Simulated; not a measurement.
# Cd2P3Cl (C2/c): the host for defect calculations, part 3 of 3

Aim: the runs on the perfect crystal Cd2P3Cl (C2/c) that a defect calculation needs first.

Plane-wave PAW DFT, PBEsol; relaxation of the host's cell and atoms; PAW set soft_1 (the session's first sound run).

So far. Step 3 (Dielectric tensors of the host): The principal values of the electronic dielectric tensor are 8.34, 8.46 and 9.98. The principal values of the static dielectric tensor are 12.22, 13.62 and 18.57.

**6. Defect free supercell relaxed from its symmetric sites**

This cell, the one that will hold the defects, is built from the relaxed host. Its coarser k-points can move the atoms a little, so it is relaxed from the symmetric sites, as the reference for the test of stability.

This step: plane-wave PAW DFT, PBEsol; relaxation of the defect-free supercell from its symmetric sites; PAW set soft_1.

Input file pristine.symmetric/input.yaml:

```yaml
crystal:
  lattice:
    - [7.953323389, 0.0, -0.0203711269]
    - [0.0, 8.9710864709, 0.0]
    - [-1.3970522167, 0.0, 7.3768338119]
  atoms:
    - { symbol: Cd, position: [0.2422056013, 0.6535882342, 0.289836987] }
    - { symbol: Cd, position: [0.7422056013, 0.1535882342, 0.289836987] }
    - { symbol: Cd, position: [0.2577943987, 0.1535882342, 0.210163013] }
    - { symbol: Cd, position: [0.7577943987, 0.6535882342, 0.210163013] }
    - { symbol: Cd, position: [0.2577943987, 0.8464117658, 0.710163013] }
    - { symbol: Cd, position: [0.7577943987, 0.3464117658, 0.710163013] }
    - { symbol: Cd, position: [0.2422056013, 0.3464117658, 0.789836987] }
    - { symbol: Cd, position: [0.7422056013, 0.8464117658, 0.789836987] }
    - { symbol: P, position: [0.3818582989, 0.9540731549, 0.0321568922] }
    - { symbol: P, position: [0.8818582989, 0.4540731549, 0.0321568922] }
    - { symbol: P, position: [0.1181417011, 0.4540731549, 0.4678431078] }
    - { symbol: P, position: [0.6181417011, 0.9540731549, 0.4678431078] }
    - { symbol: P, position: [0.1181417011, 0.5459268451, 0.9678431078] }
    - { symbol: P, position: [0.6181417011, 0.0459268451, 0.9678431078] }
    - { symbol: P, position: [0.3818582989, 0.0459268451, 0.5321568922] }
    - { symbol: P, position: [0.8818582989, 0.5459268451, 0.5321568922] }
    - { symbol: P, position: [0.0, 0.3023919511, 0.25] }
    - { symbol: P, position: [0.5, 0.8023919511, 0.25] }
    - { symbol: P, position: [0.0, 0.6976080489, 0.75] }
    - { symbol: P, position: [0.5, 0.1976080489, 0.75] }
    - { symbol: Cl, position: [0.0, 0.8639648669, 0.25] }
    - { symbol: Cl, position: [0.5, 0.3639648669, 0.25] }
    - { symbol: Cl, position: [0.0, 0.1360351331, 0.75] }
    - { symbol: Cl, position: [0.5, 0.6360351331, 0.75] }
basis:
  ecutwfc: 420
  xc_grid: 2
hamiltonian:
  xc: pbesol
  pseudopotentials: { kind: paw, paw: { folder: soft_1 }, xc_functional: pbe }
kpoints:
  mp_grid: { grid: [1, 1, 1] }
scf:
  occupations: { method: fermi_dirac, width: 0.01 }
  max_iter: 80
output:
  forces: true
relax:
  f_tol: 0.01
  max_steps: 60
  escape_saddle: false
checkpoint:
  write: "../pristine.symmetric.run"
  compress: false
  write_wavefunctions: false
  write_every: 100000
```

Run with:

```console
$ dft run input.yaml --threads 8 --pin off --max-ram 15073MiB --backend cpu --events-out ev --progress --plain --runs-dir out
```

Numbers of over 12 decimals in the logs are rounded to 6 here.

What it wrote:

```text
[...]
Crystal: 24 atoms, lattice volume = 526.081 Å³
Basis set: ecut = 420 eV, 10285 PW (Γ), exchange–correlation on 108×120×108 points (8 copies of the dense FFT grid, shifted against one another)
Bands: 149, of which v1, the nominal top of the filled ones, is band 124 counted from 1 (123 counted from 0)
Symmetry: 8 space group operations
[...]
k-points: 1
[...]
SCF iter   1: F=—  HF=-78612.092589 eV  |F-HF|=—  |Δ(HF+E_count)|=         —  Δρ=5.30e-2  dr2=2.95e1  ethr=3.10e-3  ⟨swp⟩=9.0  Hψ=745  notcnv=0
[...]
SCF iter   9: F=-78604.478816 eV  HF=-78604.478816 eV  |F-HF|=3.80e-8  |Δ(HF+E_count)|=   4.91e-6  Δρ=6.29e-6  dr2=3.42e-7  ethr=1.01e-9  ⟨swp⟩=5.0  Hψ=496  notcnv=0
SCF 1 converged in 9 iterations: F = -78604.478816 eV  dr2 = 3.42e-7
[...]
relax step   1: F+E_penalty+E_count = -78604.47881606 eV  Δ(F+E_penalty+E_count) = +0.000e0 eV  max|allowed force component| = 5.031e-1 eV/Å  Δτ_max = 0.0000 Å  (9 SCF iters, dr2 threshold 2.50e-6 eV, accepted)
[...]
relax step   2: F+E_penalty+E_count = -78604.56176327 eV  Δ(F+E_penalty+E_count) = -8.295e-2 eV  max|allowed force component| = 2.516e-1 eV/Å  Δτ_max = 0.1081 Å  (5 SCF iters, dr2 threshold 1.58e-5 eV, accepted)
relax step   3: F+E_penalty+E_count = -78604.58579512 eV  Δ(F+E_penalty+E_count) = -2.403e-2 eV  max|allowed force component| = 5.524e-2 eV/Å  Δτ_max = 0.0272 Å  (5 SCF iters, dr2 threshold 3.96e-6 eV, accepted)
relax step   4: F+E_penalty+E_count = -78604.59005512 eV  Δ(F+E_penalty+E_count) = -4.260e-3 eV  max|allowed force component| = 6.955e-2 eV/Å  Δτ_max = 0.0231 Å  (6 SCF iters, dr2 threshold 1.91e-7 eV, accepted)
relax step   5: F+E_penalty+E_count = -78604.59416061 eV  Δ(F+E_penalty+E_count) = -4.105e-3 eV  max|allowed force component| = 1.194e-2 eV/Å  Δτ_max = 0.0138 Å  (6 SCF iters, dr2 threshold 3.02e-7 eV, accepted)
SCF iter   1: F=—  HF=-78604.594206 eV  |F-HF|=—  |Δ(HF+E_count)|=         —  Δρ=1.23e-4  dr2=5.59e-5  ethr=1.51e-7  ⟨swp⟩=4.0  Hψ=315  notcnv=0  defer=19
[...]
SCF iter   4: F=-78604.594334 eV  HF=-78604.594334 eV  |F-HF|=3.70e-9  |Δ(HF+E_count)|=   5.12e-9  Δρ=2.13e-6  dr2=2.79e-8  ethr=4.03e-11  ⟨swp⟩=5.0  Hψ=530  notcnv=0
SCF 6 converged in 4 iterations: F = -78604.594334 eV  dr2 = 2.79e-8
relax step   6: F+E_penalty+E_count = -78604.59433392 eV  Δ(F+E_penalty+E_count) = -1.733e-4 eV  max|allowed force component| = 2.946e-3 eV/Å  Δτ_max = 0.0017 Å  (4 SCF iters, accepted)
SCF converged after 4 iterations
Free energy (F): -78604.594334 eV
[...]
Internal energy: -78604.594334 eV  (E = F + TS)
E sigma→0 (E₀):  -78604.594334 eV
Fermi energy:    8.298721 eV
[...]
--- Forces (eV/Å), atoms counted from 1 ---
  atom   1  Cd    -0.00062603    -0.00294622    -0.00143061
  atom   2  Cd    -0.00062603    -0.00294622    -0.00143061
  atom   3  Cd     0.00062603    -0.00294622     0.00143061
  atom   4  Cd     0.00062603    -0.00294622     0.00143061
  atom   5  Cd     0.00062603     0.00294622     0.00143061
  atom   6  Cd     0.00062603     0.00294622     0.00143061
  atom   7  Cd    -0.00062603     0.00294622    -0.00143061
  atom   8  Cd    -0.00062603     0.00294622    -0.00143061
  atom   9  P      0.00043427     0.00040153     0.00182909
  atom  10  P      0.00043427     0.00040153     0.00182909
  atom  11  P     -0.00043427     0.00040153    -0.00182909
  atom  12  P     -0.00043427     0.00040153    -0.00182909
  atom  13  P     -0.00043427    -0.00040153    -0.00182909
  atom  14  P     -0.00043427    -0.00040153    -0.00182909
  atom  15  P      0.00043427    -0.00040153     0.00182909
  atom  16  P      0.00043427    -0.00040153     0.00182909
  atom  17  P     -0.00000000    -0.00206401     0.00000000
  atom  18  P      0.00000000    -0.00206401     0.00000000
  atom  19  P     -0.00000000     0.00206401    -0.00000000
  atom  20  P     -0.00000000     0.00206401    -0.00000000
  atom  21  Cl     0.00000000     0.00183009     0.00000000
  atom  22  Cl     0.00000000     0.00183009     0.00000000
  atom  23  Cl     0.00000000    -0.00183009    -0.00000000
  atom  24  Cl     0.00000000    -0.00183009    -0.00000000
  max |Σ_I F_I| component: 2.82e-18 eV/Å
--- Relaxed structure (6 steps of the walk, 6 accepted, 0 SCFs on fresh bases) ---
  F+E_penalty+E_count = -78604.59433392 eV   max|allowed force component| = 2.946e-3 eV/Å
  atoms:
    - { symbol: Cd, position: [0.244236, 0.653022, 0.292107] }
    - { symbol: Cd, position: [0.744236, 0.153022, 0.292107] }
    - { symbol: Cd, position: [0.255764, 0.153022, 0.207893] }
    - { symbol: Cd, position: [0.755764, 0.653022, 0.207893] }
    - { symbol: Cd, position: [0.255764, 0.846978, 0.707893] }
    - { symbol: Cd, position: [0.755764, 0.346978, 0.707893] }
    - { symbol: Cd, position: [0.244236, 0.346978, 0.792107] }
    - { symbol: Cd, position: [0.744236, 0.846978, 0.792107] }
    - { symbol: P, position: [0.384727, 0.951380, 0.031767] }
    - { symbol: P, position: [0.884727, 0.451380, 0.031767] }
    - { symbol: P, position: [0.115273, 0.451380, 0.468233] }
    - { symbol: P, position: [0.615273, 0.951380, 0.468233] }
    - { symbol: P, position: [0.115273, 0.548620, 0.968233] }
    - { symbol: P, position: [0.615273, 0.048620, 0.968233] }
    - { symbol: P, position: [0.384727, 0.048620, 0.531767] }
    - { symbol: P, position: [0.884727, 0.548620, 0.531767] }
    - { symbol: P, position: [-1.3877787807814457e-17, 0.303687, 0.250000] }
    - { symbol: P, position: [0.5, 0.803687, 0.250000] }
    - { symbol: P, position: [-2.7755575615628914e-17, 0.696313, 0.75] }
    - { symbol: P, position: [0.5, 0.196313, 0.750000] }
    - { symbol: Cl, position: [-1.3877787807814457e-17, 0.872860, 0.250000] }
    - { symbol: Cl, position: [0.5, 0.372860, 0.250000] }
    - { symbol: Cl, position: [-2.7755575615628914e-17, 0.127140, 0.75] }
    - { symbol: Cl, position: [0.5, 0.627140, 0.750000] }
```

Wall time 6.8 s (8 threads of Arm Neoverse V2, shared host); peak memory 0.59 GiB; 32 s of CPU time.

Relaxation path:

```tsv
step	energy less that of the first step (eV)	largest force component (eV/Å)
1	0.0000	0.5031
2	-0.0829	0.2516
3	-0.1070	0.0552
4	-0.1112	0.0695
5	-0.1153	0.0119
6	-0.1155	0.0029
```

Forces are held to the 8 operations that the run works with; a distortion that breaks them can't arise in this run.

The atoms that moved most (Å):

```tsv
atom	dx	dy	dz	length
Cl22	0.000	0.080	0.000	0.080
Cl24	0.000	-0.080	0.000	0.080
Cl23	0.000	-0.080	0.000	0.080
Cl21	0.000	0.080	0.000	0.080
P9	0.023	-0.024	-0.003	0.034
P15	0.023	0.024	-0.003	0.034
P14	-0.023	0.024	0.003	0.034
P12	-0.023	-0.024	0.003	0.034
```

The relaxed structure:

```xyz
24
Lattice="7.9533 0.0000 -0.0204 0.0000 8.9711 0.0000 -1.3971 0.0000 7.3768" Properties=species:S:1:pos:R:3 pbc="T T T"
Cd    1.5344    5.8583    2.1498
Cd    5.5111    1.3728    2.1397
Cd    1.7437    1.3728    1.5284
Cd    5.7204    5.8583    1.5182
Cd    1.0452    7.5983    5.2168
Cd    5.0219    3.1128    5.2066
Cd    0.8359    3.1128    5.8383
Cd    4.8125    7.5983    5.8281
P     3.0155    8.5349    0.2265
P     6.9921    4.0494    0.2163
P     0.2627    4.0494    3.4517
P     4.2393    8.5349    3.4415
P    -0.4359    4.9217    7.1401
P     3.5408    0.4362    7.1300
P     2.3170    0.4362    3.9149
P     6.2936    4.9217    3.9047
P    -0.3493    2.7244    1.8442
P     3.6274    7.2099    1.8340
P    -1.0478    6.2467    5.5326
P     2.9289    1.7611    5.5224
Cl   -0.3493    7.8305    1.8442
Cl    3.6274    3.3450    1.8340
Cl   -1.0478    1.1406    5.5326
Cl    2.9289    5.6261    5.5224
```

The relaxation ends 4.8 meV an atom lower, with a largest force component of 0.0029 eV/Å.

**7. Defect free supercell relaxed from displaced atoms**

This step: plane-wave PAW DFT, PBEsol; relaxation of the defect-free supercell from random displacements, a test of the host's stability; PAW set soft_1.

pristine.rattled/input.yaml, as its differences from pristine.symmetric/input.yaml of step 6:

```diff
@@ -45,6 +45,6 @@
   f_tol: 0.01
-  max_steps: 60
-  escape_saddle: false
+  max_steps: 120
+  random_displacement: { amplitude: 0.08, seed: 6513 }
 checkpoint:
-  write: "../pristine.symmetric.run"
+  write: "../pristine.rattled.run"
   compress: false
```

What it wrote:

```text
[...]
Crystal: 24 atoms, lattice volume = 526.081 Å³
Basis set: ecut = 420 eV, 10285 PW (Γ), exchange–correlation on 108×120×108 points (8 copies of the dense FFT grid, shifted against one another)
Bands: 149, of which v1, the nominal top of the filled ones, is band 124 counted from 1 (123 counted from 0)
Symmetry: 1 space group operations
k-points: 1
[...]
SCF iter   1: F=—  HF=-78611.559148 eV  |F-HF|=—  |Δ(HF+E_count)|=         —  Δρ=5.32e-2  dr2=2.97e1  ethr=3.10e-3  ⟨swp⟩=10.0  Hψ=745  notcnv=0
[...]
SCF iter   9: F=-78603.980787 eV  HF=-78603.980787 eV  |F-HF|=3.63e-7  |Δ(HF+E_count)|=   5.75e-6  Δρ=1.06e-5  dr2=1.02e-6  ethr=1.01e-9  ⟨swp⟩=5.0  Hψ=533  notcnv=0
SCF 1 converged in 9 iterations: F = -78603.980787 eV  dr2 = 1.02e-6
[...]
relax step   1: F+E_penalty+E_count = -78603.98078709 eV  Δ(F+E_penalty+E_count) = +0.000e0 eV  max|allowed force component| = 1.439e0 eV/Å  Δτ_max = 0.0000 Å  (9 SCF iters, dr2 threshold 2.50e-6 eV, accepted)
[...]
relax step   2: F+E_penalty+E_count = -78604.48737311 eV  Δ(F+E_penalty+E_count) = -5.066e-1 eV  max|allowed force component| = 5.804e-1 eV/Å  Δτ_max = 0.1383 Å  (5 SCF iters, dr2 threshold 1.00e-4 eV, accepted)
relax step   3: F+E_penalty+E_count = -78604.57761150 eV  Δ(F+E_penalty+E_count) = -9.024e-2 eV  max|allowed force component| = 1.531e-1 eV/Å  Δτ_max = 0.2000 Å  (6 SCF iters, dr2 threshold 2.11e-5 eV, accepted)
relax step   4: F+E_penalty+E_count = -78604.60768893 eV  Δ(F+E_penalty+E_count) = -3.008e-2 eV  max|allowed force component| = 4.676e-2 eV/Å  Δτ_max = 0.1464 Å  (6 SCF iters, dr2 threshold 1.63e-6 eV, accepted)
relax step   5: F+E_penalty+E_count = -78604.61392366 eV  Δ(F+E_penalty+E_count) = -6.235e-3 eV  max|allowed force component| = 4.411e-2 eV/Å  Δτ_max = 0.1455 Å  (7 SCF iters, dr2 threshold 1.52e-7 eV, accepted)
relax step   6: F+E_penalty+E_count = -78604.61736247 eV  Δ(F+E_penalty+E_count) = -3.439e-3 eV  max|allowed force component| = 2.875e-2 eV/Å  Δτ_max = 0.0247 Å  (6 SCF iters, dr2 threshold 1.82e-7 eV, accepted)
relax step   7: F+E_penalty+E_count = -78604.62122698 eV  Δ(F+E_penalty+E_count) = -3.865e-3 eV  max|allowed force component| = 2.524e-2 eV/Å  Δτ_max = 0.0511 Å  (6 SCF iters, dr2 threshold 3.51e-7 eV, accepted)
relax step   8: F+E_penalty+E_count = -78604.62400845 eV  Δ(F+E_penalty+E_count) = -2.781e-3 eV  max|allowed force component| = 2.999e-2 eV/Å  Δτ_max = 0.0699 Å  (7 SCF iters, dr2 threshold 2.71e-7 eV, accepted)
relax step   9: F+E_penalty+E_count = -78604.62588709 eV  Δ(F+E_penalty+E_count) = -1.879e-3 eV  max|allowed force component| = 2.623e-2 eV/Å  Δτ_max = 0.0381 Å  (6 SCF iters, dr2 threshold 6.93e-7 eV, accepted)
relax step  10: F+E_penalty+E_count = -78604.62873626 eV  Δ(F+E_penalty+E_count) = -2.849e-3 eV  max|allowed force component| = 3.333e-2 eV/Å  Δτ_max = 0.0905 Å  (7 SCF iters, dr2 threshold 5.26e-7 eV, accepted)
relax step  11: F+E_penalty+E_count = -78604.62893000 eV  Δ(F+E_penalty+E_count) = -1.937e-4 eV  max|allowed force component| = 4.094e-2 eV/Å  Δτ_max = 0.0838 Å  (7 SCF iters, dr2 threshold 8.49e-7 eV, accepted)
relax step  12: F+E_penalty+E_count = -78604.63110725 eV  Δ(F+E_penalty+E_count) = -2.177e-3 eV  max|allowed force component| = 3.321e-2 eV/Å  Δτ_max = 0.0658 Å  (6 SCF iters, dr2 threshold 1.68e-6 eV, accepted)
relax step  13: F+E_penalty+E_count = -78604.63237890 eV  Δ(F+E_penalty+E_count) = -1.272e-3 eV  max|allowed force component| = 1.932e-2 eV/Å  Δτ_max = 0.0330 Å  (5 SCF iters, dr2 threshold 7.26e-7 eV, accepted)
relax step  14: F+E_penalty+E_count = -78604.63140603 eV  Δ(F+E_penalty+E_count) = +9.729e-4 eV  max|allowed force component| = 2.317e-2 eV/Å  Δτ_max = 0.0356 Å  (6 SCF iters, dr2 threshold 1.26e-7 eV, rejected (line search))
relax step  15: F+E_penalty+E_count = -78604.63268622 eV  Δ(F+E_penalty+E_count) = -3.073e-4 eV  max|allowed force component| = 7.826e-3 eV/Å  Δτ_max = 0.0172 Å  (6 SCF iters, accepted)
SCF iter   1: F=—  HF=-78604.632851 eV  |F-HF|=—  |Δ(HF+E_count)|=         —  Δρ=3.98e-4  dr2=8.74e-4  ethr=3.78e-6  ⟨swp⟩=4.0  Hψ=295  notcnv=0  defer=17
[...]
SCF iter   5: F=-78604.632708 eV  HF=-78604.632708 eV  |F-HF|=1.65e-8  |Δ(HF+E_count)|=   4.63e-8  Δρ=3.37e-6  dr2=8.62e-8  ethr=4.03e-11  ⟨swp⟩=5.0  Hψ=550  notcnv=0
SCF 16 converged in 5 iterations: F = -78604.632708 eV  dr2 = 8.62e-8
relax step  16: F+E_penalty+E_count = -78604.63270787 eV  Δ(F+E_penalty+E_count) = -2.165e-5 eV  max|allowed force component| = 6.620e-3 eV/Å  Δτ_max = 0.0122 Å  (5 SCF iters, accepted)
SCF converged after 5 iterations
Free energy (F): -78604.632708 eV
[...]
Internal energy: -78604.632708 eV  (E = F + TS)
E sigma→0 (E₀):  -78604.632708 eV
Fermi energy:    8.400383 eV
[...]
--- Forces (eV/Å), atoms counted from 1 ---
  atom   1  Cd    -0.00043782     0.00088539    -0.00525099
  atom   2  Cd     0.00068666    -0.00262600    -0.00167928
  atom   3  Cd    -0.00268755    -0.00244812     0.00272516
  atom   4  Cd     0.00270675     0.00143746     0.00232635
  atom   5  Cd    -0.00304376     0.00216500     0.00304771
  atom   6  Cd     0.00141967    -0.00092483     0.00311485
  atom   7  Cd    -0.00104687    -0.00135105    -0.00198218
  atom   8  Cd     0.00077401     0.00273242     0.00010274
  atom   9  P     -0.00347989     0.00166224    -0.00332723
  atom  10  P      0.00236452     0.00086580    -0.00199283
  atom  11  P      0.00049576     0.00010867     0.00330567
  atom  12  P     -0.00243674     0.00049913    -0.00057185
  atom  13  P     -0.00070068     0.00054236     0.00662050
  atom  14  P      0.00371352    -0.00271010     0.00411855
  atom  15  P      0.00067023     0.00275442    -0.00298627
  atom  16  P      0.00108022     0.00083038    -0.00353645
  atom  17  P     -0.00038216    -0.00204695    -0.00452323
  atom  18  P      0.00188611    -0.00285838     0.00244962
  atom  19  P     -0.00211013     0.00542954     0.00056028
  atom  20  P     -0.00092086     0.00350762    -0.00420553
  atom  21  Cl     0.00034724     0.00006937     0.00054801
  atom  22  Cl    -0.00006166     0.00064761     0.00084962
  atom  23  Cl    -0.00369436    -0.00356891    -0.00201407
  atom  24  Cl     0.00486728    -0.00554462     0.00230865
  max |Σ_I F_I| component: 5.84e-5 eV/Å
--- Relaxed structure (16 steps of the walk, 15 accepted, 0 SCFs on fresh bases) ---
  F+E_penalty+E_count = -78604.63270787 eV   max|allowed force component| = 6.620e-3 eV/Å
  atoms:
    - { symbol: Cd, position: [0.231597, 0.660805, 0.304612] }
    - { symbol: Cd, position: [0.778754, 0.125709, 0.285805] }
    - { symbol: Cd, position: [0.269247, 0.160705, 0.195024] }
    - { symbol: Cd, position: [0.721808, 0.625390, 0.213645] }
    - { symbol: Cd, position: [0.269323, 0.837890, 0.695113] }
    - { symbol: Cd, position: [0.721540, 0.373456, 0.713706] }
    - { symbol: Cd, position: [0.231705, 0.338021, 0.804422] }
    - { symbol: Cd, position: [0.779327, 0.873421, 0.785808] }
    - { symbol: P, position: [0.394506, 0.950765, 0.018615] }
    - { symbol: P, position: [0.877091, 0.447146, 0.041304] }
    - { symbol: P, position: [0.106396, 0.450843, 0.480970] }
    - { symbol: P, position: [0.623915, 0.947194, 0.458269] }
    - { symbol: P, position: [0.106587, 0.547853, 0.980921] }
    - { symbol: P, position: [0.623918, 0.051535, 0.958216] }
    - { symbol: P, position: [0.394349, 0.047786, 0.518643] }
    - { symbol: P, position: [0.876920, 0.551537, 0.541325] }
    - { symbol: P, position: [0.010100, 0.303918, 0.256251] }
    - { symbol: P, position: [0.490830, 0.803917, 0.243403] }
    - { symbol: P, position: [0.010152, 0.694699, 0.756125] }
    - { symbol: P, position: [0.490763, 0.194699, 0.743435] }
    - { symbol: Cl, position: [0.004980, 0.882781, 0.330736] }
    - { symbol: Cl, position: [0.495960, 0.382628, 0.168771] }
    - { symbol: Cl, position: [0.005436, 0.115946, 0.831352] }
    - { symbol: Cl, position: [0.495477, 0.615958, 0.668252] }
```

It took 19 s on 8 threads; peak memory 0.57 GiB; 90 s of CPU time.

Relaxation path:

```tsv
step	energy less that of the first step (eV)	largest force component (eV/Å)
1	0.0000	1.4387
2	-0.5066	0.5804
3	-0.5968	0.1531
4	-0.6269	0.0468
5	-0.6331	0.0441
6	-0.6366	0.0288
7	-0.6404	0.0252
8	-0.6432	0.0300
9	-0.6451	0.0262
10	-0.6479	0.0333
11	-0.6481	0.0409
12	-0.6503	0.0332
13	-0.6516	0.0193
14	-0.6506	0.0232
15	-0.6519	0.0078
16	-0.6519	0.0066
```

Relaxation step 14 was tried and not accepted.

The atoms that moved most (Å, from the sites as typed, ahead of the random displacement, the mean shift of all atoms taken out):

```tsv
atom	dx	dy	dz	length
Cl23	-0.074	-0.174	0.602	0.631
Cl24	0.074	-0.174	-0.601	0.630
Cl22	0.078	0.173	-0.598	0.627
Cl21	-0.077	0.175	0.597	0.627
Cd6	-0.297	0.248	0.029	0.388
Cd8	0.297	0.248	-0.029	0.388
Cd4	-0.295	-0.247	0.028	0.386
Cd2	0.292	-0.244	-0.029	0.382
```

The relaxed structure:

```xyz
24
Lattice="7.9533 0.0000 -0.0204 0.0000 8.9711 0.0000 -1.3971 0.0000 7.3768" Properties=species:S:1:pos:R:3 pbc="T T T"
Cd    1.4164    5.9281    2.2424
Cd    5.7944    1.1277    2.0925
Cd    1.8689    1.4417    1.4332
Cd    5.4423    5.6104    1.5613
Cd    1.1709    7.5168    5.1222
Cd    4.7416    3.3503    5.2502
Cd    0.7190    3.0324    5.9294
Cd    5.1004    7.8355    5.7809
P     3.1116    8.5294    0.1293
P     6.9181    4.0114    0.2868
P     0.1743    4.0445    3.5459
P     4.3220    8.4974    3.3679
P    -0.5227    4.9148    7.2339
P     3.6235    0.4623    7.0559
P     2.4118    0.4287    3.8179
P     6.2182    4.9479    3.9754
P    -0.2777    2.7265    1.8901
P     3.5637    7.2120    1.7855
P    -0.9756    6.2322    5.5776
P     2.8646    1.7467    5.4742
Cl   -0.4224    7.9195    2.4397
Cl    3.7088    3.4326    1.2349
Cl   -1.1182    1.0402    6.1326
Cl    3.0071    5.5258    4.9195
```

The relaxation ends 27 meV an atom lower than the displaced start, with a largest force component of 0.0066 eV/Å.

**8. Summary of results**

```yaml
primitive_cell_vectors_lengths: 5.995, 5.995, 7.508 Å
electronic_dielectric_constant: principal values (8.34, 8.46, 9.98)
static_dielectric_constant: principal values (12.22, 13.62, 18.57)
gap_on_the_k_mesh_of_the_response_run_pbesol: 1.28 eV
supercell_relaxed_in_its_symmetry_less_the_displaced_and_relaxed_one: 0.038 eV
energy_an_atom_at_the_zone_centre_alone_less_that_on_the_dense_mesh: 0.039 eV
```

**Reading.** Step 6: First to last step the energy falls by 0.116 eV; the largest move, 0.08 Å, is that of Cl22 and 3 other atoms alike. Step 7: The energy fell by 0.652 eV from the randomly displaced start; against the sites as typed, Cl23 ends farthest off, by 0.63 Å, once the mean shift is taken out. The displaced cell ends 0.038 eV lower and has lost symmetry (within 0.06 Å): a slightly distorted structure lies below the symmetric one at these k-points. The k-mesh can miss the band edges, so this gap is an upper bound at this level. All at zero temperature.

[Logs are printed without paths, hosts, clocks, repeated set-up lines and the standing remarks that a program may print on its own settings, such as how far it seeks lower states.]

[Hosts, paths, dates, database ids (printed as entryN), source tags and the programs' standing remarks are cut or masked in the printed files.]

[Runs of the host that timed out are not shown.]

[For some hosts the program warned that the k-mesh of the response run may be too coarse for force constants and the static dielectric constant; such warnings are not always shown.]

[The program warned that the k-mesh of a response run behind this text may be too coarse: force constants, and the static dielectric constant and all else formed from them, are not shown converged.]
